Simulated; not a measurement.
## Where V_O puts its levels in the gap of CaO (Fm-3m)

Charge states of V_O in CaO (Fm-3m), set against the band edges. Model: a cell of 64 host atoms with 1 O taken out.

Main program and level: unnamed code; place-levels on r2SCAN runs: charge-transition levels and formation energies with image-charge correction and potential alignment at the atomic sites; PAW set soft_1.

**1. The starting structure**

The cell holds 63 atoms: 32 Ca and 31 O. Cell: a = 9.591 Å, b = 9.591 Å, c = 9.591 Å, α = 90.0°, β = 90.0°, γ = 90.0°. It derives from CaO (space group Fm-3m). Nearest the centre at fractional (0.250, 0.500, 0.500): Ca28 at 2.40 Å, Ca56 at 2.40 Å, Ca25 at 2.40 Å, Ca12 at 2.40 Å, Ca19 at 2.40 Å, Ca27 at 2.40 Å, O30 at 3.39 Å, O61 at 3.39 Å.

The host's dielectric constants go in as inputs: 3.85 for the electrons alone, 16.67 with the ions, computed on the host (DFPT, PBEsol, on the r2SCAN cell), and a cell off the functional's own equilibrium shifts the ionic part.

The cell's shortest repeat is 9.6 Å.

**2. The runs of each charge state**

A transition level is the Fermi level at which two charge states cost the same, so each charge needs its own total energy, at its own relaxed structure.

Each atom starts 0.05 Å or so off its site in a random direction: a symmetric start keeps its symmetry, and would miss off-centre moves and Jahn–Teller distortions. Forces are taken at one point at (¼, ¼, ¼). The cell holds 1 electron more than the neutral one, with a uniform background that keeps it neutral on the whole. The electron count is odd, so at least one spin is unpaired; this run locks the moment at 1 μB.

The sampling was tested on the host first: at the k-points planned (1x1x1 shifted 0.25 0.25 0.25) its energy lies 0.000 eV an atom from the dense-mesh value, under the bound of 0.02 eV set for this test; that bounds the host's error, not the defect's.

One state's input; the others differ in charge, spin, start and seed, and in occupations where the table says so.

Input file qm1_M1.relax/input.yaml:

```yaml
crystal:
  lattice:
    - [9.59076955, 0.0, 0.0]
    - [0.0, 9.59076955, 0.0]
    - [0.0, 0.0, 9.59076955]
  atoms:
    - { symbol: Ca, position: [0.0, 0.0, 0.0] }
    - { symbol: Ca, position: [0.0, 0.25, 0.25] }
[... 5 atom lines left out ...]
    - { symbol: O, position: [0.25, 0.25, 0.25] }
[... 3 atom lines left out ...]
    - { symbol: Ca, position: [0.25, 0.25, 0.5] }
[... 1 atom line left out ...]
    - { symbol: O, position: [0.0, 0.25, 0.5] }
[... 1 atom line left out ...]
    - { symbol: O, position: [0.25, 0.25, 0.75] }
[... 1 atom line left out ...]
    - { symbol: Ca, position: [0.0, 0.75, 0.25] }
    - { symbol: Ca, position: [0.25, 0.5, 0.25] }
[... 1 atom line left out ...]
    - { symbol: O, position: [0.0, 0.5, 0.25] }
[... 2 atom lines left out ...]
    - { symbol: O, position: [0.25, 0.75, 0.25] }
    - { symbol: Ca, position: [0.0, 0.5, 0.5] }
    - { symbol: Ca, position: [0.0, 0.75, 0.75] }
    - { symbol: Ca, position: [0.25, 0.5, 0.75] }
    - { symbol: Ca, position: [0.25, 0.75, 0.5] }
    - { symbol: O, position: [0.0, 0.5, 0.75] }
    - { symbol: O, position: [0.0, 0.75, 0.5] }
    - { symbol: O, position: [0.25, 0.75, 0.75] }
[... 13 atom lines left out ...]
    - { symbol: O, position: [0.5, 0.25, 0.5] }
[... 6 atom lines left out ...]
    - { symbol: O, position: [0.5, 0.5, 0.25] }
[... 3 atom lines left out ...]
    - { symbol: Ca, position: [0.5, 0.5, 0.5] }
[... 3 atom lines left out ...]
    - { symbol: O, position: [0.5, 0.5, 0.75] }
    - { symbol: O, position: [0.5, 0.75, 0.5] }
[... 1 atom line left out ...]
    - { symbol: O, position: [0.75, 0.75, 0.75] }
  host:
    repeats: [2, 2, 2]
    atoms:
      - { symbol: Ca, position: [0.0, 0.0, 0.0] }
      - { symbol: Ca, position: [0.0, 0.5, 0.5] }
      # ... 6 more atoms of the perfect host
total_charge: -1
basis:
  ecutwfc: 500
  xc_grid: 2
hamiltonian:
  xc: r2scan
  pseudopotentials: { kind: paw, paw: { folder: soft_1 } }
kpoints:
  mp_grid: { grid: [1, 1, 1], shift: [0.25, 0.25, 0.25] }
magnetization:
  spin_polarized: true
  initial_magnetization: 1
  spin_locking: { lock_magnetization: hard }
scf:
  occupations: { method: fixed }
  max_iter: 100
output:
  forces: true
  charged_corrections:
    epsilon: 3.85
    static_epsilon: 16.67
    defect_position: [0.25, 0.5, 0.5]
relax:
  f_tol: 0.02
  max_steps: 80
  random_displacement: { amplitude: 0.05, seed: 3882 }
checkpoint:
  write: "../qm1_M1.relax.run"
  compress: false
  write_wavefunctions: true
  write_every: 100000
```

Started as:

```bash
$ dft run input.yaml --threads 4 --pin off --max-ram 15073MiB --backend cpu --events-out ev --progress --plain --runs-dir out
```

The relaxed structure is kept and the sampling changed to a 2×2×2 shifted mesh.

The run of this state that the levels use, under r2SCAN:

Input file qm1_M1.point/input.yaml:

```yaml
crystal:
  checkpoint: "../qm1_M1.relax.run"
  host: checkpoint
total_charge: -1
basis:
  ecutwfc: 500
  xc_grid: 2
hamiltonian:
  xc: r2scan
  pseudopotentials: { kind: paw, paw: { folder: soft_1 } }
kpoints:
  mp_grid: { grid: [2, 2, 2], shift: [0.5, 0.5, 0.5] }
magnetization:
  spin_polarized: true
  initial_magnetization: 1
  spin_locking: { lock_magnetization: hard }
scf:
  occupations: { method: fermi_dirac, width: 0.01 }
  max_iter: 100
output:
  forces: true
  eigenvalues: true
  charged_corrections:
    epsilon: 3.85
    static_epsilon: 16.67
    defect_position: [0.25, 0.5, 0.5]
  eigenstates: { localisation: true }
  populations: true
  efg: {}
checkpoint:
  read: "../qm1_M1.relax.run"
  write: "../qm1_M1.point.run"
  compress: false
  write_wavefunctions: false
  write_every: 100000
```

Relaxations under r2SCAN at one point at (¼, ¼, ¼); times on 4 threads of Arm Neoverse V2, shared host:

```tsv
charge	moment (μB)	occupations	outcome	steps	largest displacement against the far atoms (Å)	time
−1	1	fixed	converged	4	0.05	3.8 min
0	0	fixed	converged	5	0.05	1.8 min
+1	1	fixed	converged	5	0.11	4 min
+2	0	fixed	converged	5	0.19	1.8 min
```

Single points under r2SCAN at a 2×2×2 shifted mesh; times on 4 threads of Arm Neoverse V2, shared host:

```tsv
charge	moment (μB)	occupations	outcome	time
−1	1	fermi-dirac	converged	6.4 min
0	0	fermi-dirac	converged	2.4 min
+1	1	fermi-dirac	converged	5.8 min
+2	0	fermi-dirac	converged	2.2 min
```

Distances (Å) from the ideal centre to the nearest atoms after relaxation with r2SCAN:

```tsv
charge	moment (μB)	1.	2.	3.	4.	5.	6.
−1	1	Ca 2.44	Ca 2.45	Ca 2.45	Ca 2.45	Ca 2.45	Ca 2.45
0	0	Ca 2.45	Ca 2.45	Ca 2.45	Ca 2.45	Ca 2.45	Ca 2.45
+1	1	Ca 2.51	Ca 2.51	Ca 2.51	Ca 2.51	Ca 2.51	Ca 2.51
+2	0	Ca 2.58	Ca 2.58	Ca 2.58	Ca 2.58	Ca 2.59	Ca 2.59
```

**3. place-levels, r2SCAN**

A charged cell interacts with its images and the background, and its potential has another zero than the host's. place-levels removes the first by a point-charge model, screened by the static dielectric constant since the ions have relaxed around the charge, and the second by comparing potentials at atoms far from the defect.

The host is a run of the defect-free crystal in the same cutoffs, grids and k-points, so that basis and sampling errors cancel in part in the differences. The host is run in a cell of 8 atoms on a matching mesh. Its band edges are searched through the zone by a band path, so the gap is smaller than, or equal to, that on the mesh. Chemical potentials are energies per atom of O (O2 molecule), run with the same functional and cutoff.

Input file levels.point.yaml:

```yaml
host:
  run: host.point.run
states: [qm1_M1.point.run, q0.point.run, qp1_M1.point.run, qp2.point.run]
geometry_from:
  qm1_M1.point.run: qm1_M1.relax.run
  q0.point.run: q0.relax.run
  qp1_M1.point.run: qp1_M1.relax.run
  qp2.point.run: qp2.relax.run
chemical_potentials:
  O:
    energy: -565.989614
    dataset: <sha256 of the dataset>
epsilon: 3.85
static_epsilon: 16.67
vertical:
  - { from: qm1_M1.point.run, to: qm1_M1.point_neutral.run }
  - { from: qp1_M1.point.run, to: qp1_M1.point_neutral.run }
  - { from: qp2.point.run, to: qp2.point_neutral.run }
```

Started as:

```bash
$ dft place-levels levels.point.yaml -- --threads 4 --pin off --max-ram 15073MiB
```

Numbers of over 12 decimals in the logs are rounded to 6 here.

The log of the run:

```text
[... repeated set-up lines and file paths are left out, and long positions are rounded to six places ...]
(+2/+1) 1.538 eV above the valence edge, 2.659 eV under the conduction edge
(+1/0) 3.274 eV above the valence edge, 0.923 eV under the conduction edge
(0/-1) 4.214 eV above the valence edge (+4.729 eV without the band-filling correction), in the conduction band
formation energy of charge +2: +2.500 eV with the Fermi level at the valence edge
formation energy of charge +1: +4.038 eV with the Fermi level at the valence edge
formation energy of charge 0: +7.312 eV with the Fermi level at the valence edge
formation energy of charge -1: +11.527 eV with the Fermi level at the valence edge
vertical -1 to 0: no energy, since no alignment is typed
  the change from vertical[0].from (qm1_M1.point.run) to vertical[0].to (qm1_M1.point_neutral.run): by its potential at epsilon 3.85 it stands at 0.248 0.497 0.500, with an rms radius of about 6.7 Å (3.9 3.8 3.9 Å across the planes of the cell's vectors); [...]
vertical +1 to 0: no energy, since no alignment is typed
  the change from vertical[1].from (qp1_M1.point.run) to vertical[1].to (qp1_M1.point_neutral.run): by its potential at epsilon 3.85 it stands at 0.250 0.500 0.500, with an rms radius of about 0.0 Å (0.0 0.0 0.0 Å across the planes of the cell's vectors); [...]
vertical +2 to 0: no energy, since no alignment is typed
  the change from vertical[2].from (qp2.point.run) to vertical[2].to (qp2.point_neutral.run): by its potential at epsilon 3.85 it stands at 0.250 0.500 0.500, with an rms radius of about 0.8 Å (0.4 0.4 0.4 Å across the planes of the cell's vectors); [...]
  edges by r2scan, gap 4.197 eV; the host is sampled to repeats of 27.13 Å
  the defect's cells are sampled to repeats of 27.13 Å, like sampling
  charge +2: -76057.4113 eV with its correction of +0.350 eV, at epsilon 16.67, aligned at sites: -0.0805 eV, mean over 37 atomic sites at or beyond 4.80 Å from the defect at [0.2500, 0.5000, 0.5000], with +0.000000 for the charge's moments and without [...]
  charge +1: -76048.4362 eV with its correction of +0.043 eV, at epsilon 16.67, aligned at sites: -0.0847 eV, mean over 37 atomic sites at or beyond 4.80 Å from the defect at [0.2500, 0.5000, 0.5000], with +0.000000 for the charge's moments and without [...]
  charge 0: +0.000 eV for its dipole among its images, +0.000 omitted
  charge -1: -76025.5602 eV with its correction of +0.175 eV, at epsilon 16.67, aligned at sites: -0.0477 eV, mean over 37 atomic sites at or beyond 4.80 Å from the defect at [0.2500, 0.5000, 0.5000], with +0.000000 for the charge's moments and without [...]
  states[0] (qm1_M1.point.run): levels filled in part (TS 0.011 eV): its energy is of no whole electron's
  of states[2] (qp1_M1.point.run): stability_check_not_made
  of states[0] (qm1_M1.point.run): it parts from the run at its places by a charge that spreads by about 3.9 Å along one vector (1.7 Å or more is wide), by its potential at epsilon 3.85, taken for that of held ions (one typed too small widens it), where the [...]
  vertical[0].from (qm1_M1.point.run): levels filled in part (TS 0.011 eV): its energy is of no whole electron's
  of vertical[0].from (qm1_M1.point.run): stability_check_not_made; [...]
  of vertical[1].from (qp1_M1.point.run): stability_check_not_made
  vertical[2].to (qp2.point_neutral.run): levels filled in part (TS 0.001 eV): its energy is of no whole electron's
```

It took 0.42 s on 4 threads of Arm Neoverse V2, shared host.

Levels between the charges placed, in eV above the valence top:

```tsv
	gap (eV)	(+2/+1)	(+1/0)	(0/−1)
r2SCAN	4.20	1.54	3.27	4.21
```

Corrections by state:

```tsv
charge	moment (μB)	image terms and alignment (eV)	band filling (eV)	ε used	over the lowest of its charge, as the program ranks them, band filling apart (eV)
+2	0.0	0.350	-	16.67	0.000
+1	1.0	0.043	-	16.67	0.000
0	0.0	0.000	-	-	0.000
−1	1.0	0.175	-0.514	16.67	0.000
```

The charged structures listed were also run neutral, and place-levels reads from each pair, by the potential or the spins, how wide the charge is by which they differ; that can be the carrier of either run.

```tsv
charge	rms radius (Å)	spread where it is widest against the cell (Å)	wide from (Å)	reading
+2	0.8	0.44	1.66	narrow
+1	0.0	0.00	1.66	narrow
−1	6.7	3.85	1.66	wide
```

The neutral runs of these pairs need not share the spin of the lowest neutral state, and very wide values only mean spread over the cell.

From the program's caveats on the states, each cut to its opening words:

- charge +1 (1 μB), −1 (1 μB): flagged: stability check not made
- charge −1 (1 μB): it parts from the run at its places by a charge that spreads by about 3.9 Å along one vector (1.7 Å or more is wide), by its potential at epsilon 3.85, taken [...]
- charge −1 (1 μB): a band-filling correction moves a carrier to the host's band edge, which changes its energy by -0.514 eV

The host's formation energy from the elements is -3.217 eV per atom; it sets how far the chemical potentials can move.

Limit set by the element alone; other compounds of these elements are not counted. Chemical potentials from the elements' reference states: Ca 0.00 eV, O -6.43 eV. Formation energy by charge state (Ca-rich; gap 4.20 eV):

```tsv
charge	at valence top (eV)	at conduction bottom (eV)	correction included (eV)
+2	-3.93	4.46	0.35
+1	-2.40	1.80	0.04
0	0.88	0.88	0.00
−1	5.09	0.90	-0.34
```

```csv
Fermi level (eV),lowest formation energy (eV)
0.00,-3.93
0.38,-3.17
0.76,-2.41
1.14,-1.65
1.53,-0.88
1.91,-0.49
2.29,-0.10
2.67,0.28
3.05,0.66
3.43,0.88
3.82,0.88
4.20,0.88
```

Limit set by the element alone; other compounds of these elements are not counted. Chemical potentials from the elements' reference states: O 0.00 eV, Ca -6.43 eV. Formation energy by charge state (O-rich; gap 4.20 eV):

```tsv
charge	at valence top (eV)	at conduction bottom (eV)	correction included (eV)
+2	2.50	10.89	0.35
+1	4.04	8.24	0.04
0	7.31	7.31	0.00
−1	11.53	7.33	-0.34
```

Fermi level (eV), lowest formation energy (eV) and a bar from the least value:
```
     0.00       2.50 
     0.38       3.26 #####
     0.76       4.02 ##########
     1.14       4.79 ##############
     1.53       5.55 ###################
     1.91       5.94 #####################
     2.29       6.33 ########################
     2.67       6.71 ##########################
     3.05       7.09 #############################
     3.43       7.31 ##############################
     3.82       7.31 ##############################
     4.20       7.31 ##############################
```

**4. The same at the relaxations' own k-points**

The relaxations' own energies give the levels at their sampling, for comparison.

Input file levels.relax_mesh.yaml:

```yaml
host:
  run: host.relax.run
states: [qm1_M1.relax.run, q0.relax.run, qp1_M1.relax.run, qp2.relax.run]
chemical_potentials:
  O:
    energy: -565.989614
    dataset: <sha256 of the dataset>
```

Started as:

```bash
$ dft place-levels levels.relax_mesh.yaml -- --threads 4 --pin off --max-ram 15073MiB
```

The log of the run:

```text
(+2/+1) 1.538 eV above the valence edge, 2.659 eV under the conduction edge
(+1/0) 3.274 eV above the valence edge, 0.924 eV under the conduction edge
[...]
formation energy of charge +2: +2.500 eV with the Fermi level at the valence edge
formation energy of charge +1: +4.038 eV with the Fermi level at the valence edge
formation energy of charge 0: +7.312 eV with the Fermi level at the valence edge
formation energy of charge -1: +11.547 eV with the Fermi level at the valence edge
  edges by r2scan, gap 4.197 eV; the host is sampled to repeats of 13.56 Å
[... the lines on each state left out ...]
```

The job ended after 0.12 s (4 threads).

Levels between neighbouring charges, in eV above the valence top:

```tsv
	gap (eV)	(+2/+1)	(+1/0)	(0/−1)
one point at (¼, ¼, ¼)	4.20	1.54	3.27	4.24
a 2×2×2 shifted mesh	4.20	1.54	3.27	4.21
```

Going from one point at (¼, ¼, ¼) to a 2×2×2 shifted mesh moves the levels that carry no band-filling term by up to 0.00 eV and formation energies against the elements by up to 0.02 eV; band-filling terms, which differ between samplings, are in these energies.

**5. Outcome**

```yaml
gap_of_the_host: 4.20 eV (r2SCAN)
level_plus_2_plus_1: 1.54 eV above the valence top
level_plus_1_over_0: 3.27 eV above the valence top
level_0_minus_1: 4.21 eV above the valence top, past the conduction bottom (4.73 eV above the valence top without the band-filling term)
lowest_of_the_charges_placed_just_above_the_valence_top_0p02_ev: +2
lowest_of_the_charges_placed_just_below_the_conduction_bottom_0p02_ev: 0
lowest_formation_energy_at_mid_gap_of_the_charges_run_ca_rich: -0.30 eV
lowest_formation_energy_at_mid_gap_of_the_charges_run_o_rich: 6.14 eV
```

What this shows: Of the charges placed (−1, 0, +1 and +2), the lowest changes at 1.54 eV (+2/+1) and 3.27 eV (+1/0) above the valence top, in a gap of 4.20 eV. Charges above +2 were not placed, so these runs say nothing of levels that involve them. States placed: +2 at 0 μB; +1 at 1 μB; 0 at 0 μB; −1 at 1 μB. Other spin states or structures, where not listed, weren't placed. The program finds carriers beyond a band edge of the host and adds a band-filling term at charge −1 (-0.51 eV); steps to such a charge show no bound level, and a defect level inside a band would be read the same way. Going from one point at (¼, ¼, ¼) to a 2×2×2 shifted mesh moves the levels that carry no band-filling term by up to 0.00 eV and formation energies against the elements by up to 0.02 eV; band-filling terms, which differ between samplings, are in these energies. Keep in mind: r2SCAN makes the gap too small and tends to spread out bound carriers; where a gas molecule sets a chemical potential or the host's formation energy, its binding is uncorrected.

[Logs are printed without paths, hosts, clocks, repeated set-up lines and the standing remarks that a program may print on its own settings, such as how far it seeks lower states.]

[Hosts, paths, dates, database ids (printed as entryN), source tags and the programs' standing remarks are cut or masked in the printed files.]

[Where a table of states has a column of steps, it counts the stored structures, which are thinned; the runs took as many ionic steps or more.]

[A defect's name tells the site on which it was built; relaxed atoms can leave that site.]

[For some hosts the program warned that the k-mesh of the response run may be too coarse for force constants and the static dielectric constant; such warnings are not shown here.]
